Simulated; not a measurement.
## TiSe2 sheet: optical absorption

Wanted: the polarisability per area and the absorbance of a TiSe2 sheet.

Main program and level: unnamed code; DFT, PBE, plane-wave PAW, default files, scalar-relativistic, independent-particle optical response without local fields.

This is a report of a sequence of runs, with most program output left out.

## (1) Set-up

The cell holds 3 atoms: 2 Se and 1 Ti. Its edges and angles: a = 3.536 Å, b = 3.536 Å, c = 29.929 Å, α = 90.0°, β = 90.0°, γ = 120.0°. It derives from TiSe2. One layer cut from layered TiSe2. Vacuum lies along c. The height across the vacuum is the one that the program set for its solve, not the one typed.

As a file:

```cif
data_structure
_symmetry_space_group_name_H-M 'P 1'
_symmetry_Int_Tables_number 1
_cell_length_a 3.5360
_cell_length_b 3.5360
_cell_length_c 29.9289
_cell_angle_alpha 90.000
_cell_angle_beta 90.000
_cell_angle_gamma 120.000
_cell_volume 324.08
loop_
_atom_site_label
_atom_site_type_symbol
_atom_site_fract_x
_atom_site_fract_y
_atom_site_fract_z
_atom_site_occupancy
Se1 Se 0.00000 0.00000 0.36969 1
Se2 Se 0.66667 0.33333 0.26730 1
Ti3 Ti 0.33333 0.66667 0.31850 1
```

## (2) Relaxation

Spectra hang on bond lengths, so the cell is first brought to its minimum.

This step: DFT, PBE, plane-wave PAW, default files, scalar-relativistic, relaxation.

The input, input.yaml:

```yaml
crystal:
  lattice:
    - [3.536, 0.0, 0.0]
    - [-1.768, 3.06226583, 0.0]
    - [0.0, 0.0, 19.0644416]
  atoms:
    - { symbol: Se, position: [0.0, 0.0, 0.58037061] }
    - { symbol: Se, position: [0.66666667, 0.33333333, 0.41962939] }
    - { symbol: Ti, position: [0.33333333, 0.66666667, 0.5] }
  periodic: [true, true, false]
kpoints:
  mp_grid: { grid: [9, 9, 1] }
scf:
  occupations: { method: fermi_dirac, width: 0.05 }
hamiltonian:
  xc: pbe
  pseudopotentials: { kind: paw }
output:
  forces: true
  stress: true
relax:
  f_tol: 0.02
  max_steps: 50
  cell: {}
```

Run with:

```bash
> dft run input.yaml --threads 4 --pin off --max-ram 8192MiB --backend cpu --events-out ev --progress --plain --runs-dir out
```

Elapsed: 8.3 s, on 4 threads of AMD EPYC 9R45, shared host; peak memory 0.72 GiB; 15 s of CPU time.

With the open boundary the program solves in a cell lengthened to 29.9 Å along the normal; volumes below are of that cell.

The steps of the relaxation:

```
step  energy less that of the first step (eV)  largest force component (eV/Å)  volume (Å³)
   1                                   0.0000                          0.1820       324.08
   2                                  -0.0010                          0.1433       323.72
   3                                  -0.0032                          0.0020       324.65
  4*                                  -0.0032                          0.0019       324.65
```

Relaxation steps marked * repeat the geometry before them on a plane-wave basis chosen anew for their cell, so energy and pressure can jump there.

Forces are held to the 12 operations that the run works with; a distortion that breaks them can't arise in this run.

| cell as run | before | after | change |
| --- | --- | --- | --- |
| a (Å) | 3.536 | 3.539 | +0.1 % |
| b (Å) | 3.536 | 3.539 | +0.1 % |

The atoms that moved most (Å, along periodic axes as changes of fractional coordinates times the final cell, across vacuum about the mean position):

| atom | dx | dy | dz | length |
| --- | --- | --- | --- | --- |
| Se2 | 0.000 | 0.000 | -0.016 | 0.016 |
| Se1 | 0.000 | 0.000 | 0.016 | 0.016 |

Final coordinates:

```
Se Ti
1.0
     3.53914    0.00000    0.00000
    -1.76957    3.06498    0.00000
     0.00000    0.00000   29.92888
Se Ti
2 1
Cartesian
  0.0000 0.0000 11.0804
  1.7696 1.0217 7.9840
  0.0000 2.0433 9.5322
```

The relaxation ends with a largest force component of 0.0019 eV/Å.

## (3) Ground state and bands

First the ground state: is it a metal or has it a gap?

This step: DFT, PBE, plane-wave PAW, default files, scalar-relativistic, ground state.

The cell differs from the one that the last finished run ended in (c 29.929 → 18.100 Å).

The input, input.yaml:

```yaml
crystal:
  lattice:
    - [3.5391385482, 0.0, 0.0]
    - [-1.7695692741, 3.0649838902, 0.0]
    - [0.0, 0.0, 18.1]
  atoms:
    - { symbol: Se, position: [0.0, 0.0, 0.5855362631] }
    - { symbol: Se, position: [0.6666666667, 0.3333333333, 0.4144637369] }
    - { symbol: Ti, position: [0.3333333333, 0.6666666667, 0.5] }
kpoints:
  mp_grid: { grid: [9, 9, 1] }
  band_path:
    path:
      - [0.0, 0.0, 0.0]
      - [0.5, 0.0, 0.0]
      - [0.33333333, 0.33333333, 0.0]
      - [0.0, 0.0, 0.0]
    npoints: 20
scf:
  occupations: { method: fermi_dirac, width: 0.05 }
  n_extra_bands: 7
hamiltonian:
  xc: pbe
  pseudopotentials: { kind: paw }
output:
  forces: true
  stress: true
  populations: true
  write_bands: true
```

Wall time 2.5 s (4 threads); peak memory 0.57 GiB.

This step gave:

* free energy: -13441.1942 eV
* Fermi energy: -0.4277 eV
* electrons: 44
* symmetry operations: 12
* gap on the path: 0 eV

There are states at the Fermi level within the smearing, so the occupations stay smeared and the carriers get a Drude term.

The electronic bands at the labelled points (eV, zero at the Fermi level; # counts the bands kept):

```
  point     #3     #4     #5     #6    #7    #8    #9   #10
      Γ  -2.13  -1.35   0.50   0.50  0.52  0.52  0.86  3.52
halfway  -2.65  -2.06  -0.99  -0.82  0.33  1.47  1.57  2.60
      M  -2.60  -2.25  -1.83  -1.02  0.02  1.39  1.75  3.40
halfway  -2.67  -2.49  -2.15  -1.92  0.73  1.46  1.63  2.81
      K  -3.86  -2.60  -2.21  -2.21  1.16  1.48  1.48  2.93
halfway  -2.92  -2.08  -1.73  -0.98  0.72  1.26  1.69  2.60
      Γ  -2.13  -1.35   0.50   0.50  0.52  0.52  0.86  3.52
```

## (4) Spectrum

The spectrum is a sum over vertical transitions between filled and empty bands at the fixed density, so many empty bands are needed.

This step: DFT, PBE, plane-wave PAW, default files, scalar-relativistic, independent-particle optical response without local fields.

input.yaml, the sections that differ from step 3:

```yaml
kpoints:
  mp_grid: { grid: [11, 11, 1] }
scf:
  occupations: { method: fermi_dirac, width: 0.1 }
output:
  optics:
    e_range: [0, 15]
    de: 0.05
    sigma: 0.1
    drude_damping: 0.03
    nscf_kmesh: { grid: [21, 21, 1] }
    bands: { spectra_wanted_up_to: 15 }
# crystal, hamiltonian: as in step 3
```

Run time: 28 s. Hardware: 4 threads; peak memory 1.7 GiB.

Numbers from this step:

* strongest absorbance peak: 1.172 eV
* peak absorbance: 18.46 %
* bands summed: 73
* spectra valid up to: 21.87 eV
* program's estimate of the k-sum error in Im epsilon: 0.34 %
* electrons in the f-sum: 19.68

The absorbance of the free sheet, E ∥ x or y has structure finer than the step of the table below, so its rows give means over 0.5 eV, whole bins alone (the curve runs from 0.3 to 15 eV). Peaks (eV: height): 1.15: 18.2, 3.60: 17.6, 4.70: 13.3, 5.30: 10.1, 7.45: 8.49, 9.50: 15.8, 11.85: 10.8.

The absorbance of the free sheet, E ∥ x or y by photon energy; means over each step:

photon energy (eV), absorbance of the free sheet, E ∥ x or y (%) and a bar from the least value:
```
      1.0       10.3 ####################
      1.5        7.2 ###########
      2.0        3.1 #
      2.5        5.5 #######
      3.0        6.2 #########
      3.5       14.0 #############################
      4.0       12.0 ########################
      4.5       12.2 #########################
      5.0        9.3 #################
      5.5        7.0 ###########
      6.0        4.2 ####
      6.5        2.9 
      7.0        4.2 ####
      7.5        7.6 ############
      8.0        8.5 ###############
      8.5        9.8 ##################
      9.0       12.1 ########################
      9.5       14.2 ##############################
     10.0       13.0 ###########################
     10.5       10.9 #####################
     11.0        9.8 ##################
     11.5        8.4 ###############
     12.0       10.1 ###################
     12.5        6.8 ##########
     13.0        6.6 ##########
     13.5        7.0 ###########
     14.0        6.1 #########
     14.5        5.4 #######
```

The Im polarisability per area, E ∥ x or y has structure finer than the step of the table below, so its rows give means over 0.5 eV, whole bins alone (the curve runs from 0.3 to 15 eV). Peaks (eV: height): 1.15: 30.8, 3.55: 9.49.

The Im polarisability per area, E ∥ x or y by photon energy; means over each step:

```csv
photon energy (eV),"Im polarisability per area, E ∥ x or y (Å)"
1.0,17.7
1.5,8.79
2.0,2.55
2.5,3.65
3.0,3.43
3.5,7.40
4.0,5.40
4.5,4.86
5.0,3.26
5.5,2.19
6.0,1.16
6.5,0.715
7.0,0.992
7.5,1.72
8.0,1.83
8.5,2.01
9.0,2.41
9.5,2.77
10.0,2.35
10.5,1.86
11.0,1.56
11.5,1.26
12.0,1.48
12.5,0.922
13.0,0.859
13.5,0.872
14.0,0.734
14.5,0.625
```

The Re polarisability per area, E ∥ x or y by photon energy:

| photon energy (eV) | Re polarisability per area, E ∥ x or y (Å) |
| --- | --- |
| 0.5 | -2.47 |
| 1.0 | 16.0 |
| 1.5 | -7.10 |
| 2.0 | -0.353 |
| 2.5 | 1.89 |
| 3.0 | 3.02 |
| 3.5 | 3.93 |
| 4.0 | -0.885 |
| 4.5 | -1.26 |
| 5.0 | -2.42 |
| 5.5 | -2.37 |
| 6.0 | -1.36 |
| 6.5 | -0.575 |
| 7.0 | 0.481 |
| 7.5 | 0.182 |
| 8.0 | 0.606 |
| 8.5 | 0.370 |
| 9.0 | 0.157 |
| 9.5 | -0.327 |
| 10.0 | -0.890 |
| 10.5 | -1.31 |
| 11.0 | -1.08 |
| 11.5 | -1.16 |
| 12.0 | -1.20 |
| 12.5 | -1.17 |
| 13.0 | -0.920 |
| 13.5 | -0.907 |
| 14.0 | -1.22 |
| 14.5 | -0.946 |
| 15.0 | -0.992 |

## (5) What came out

- gap on the path: 0 eV
- strongest absorbance peak: 1.17 eV
- peak absorbance: 18.5 %

In words: At this level (PBE, independent particles) the TiSe2 sheet is metallic or nearly so and absorbs 3.2 % of green light at normal incidence. In the base run the highest peak of the absorbance, the carriers’ rise at the lowest energies apart, is 18.5 % of normally incident light, at 1.17 eV (E ∥ x, up to 15 eV). The carriers' damping of 0.03 eV is typed, not computed; it shapes the response at the lowest energies. The run has no spin polarisation; magnetic order or correlation, untested here, could change the spectrum. In the base run the cell is 18.1 Å high, and the in-plane polarisability is (ε − 1) times that height over 4π; a run in another cell uses its own height. The Fermi-Dirac width of 0.1 eV acts as an electron temperature of 1200 K in the carriers' term.

[Logs are printed without paths, hosts, clocks, repeated set-up lines and the standing remarks that a program may print on its own settings, such as how far it seeks lower states.]

[Hosts, paths, dates, database ids (printed as entryN), source tags and the programs' standing remarks are cut or masked in the printed files.]
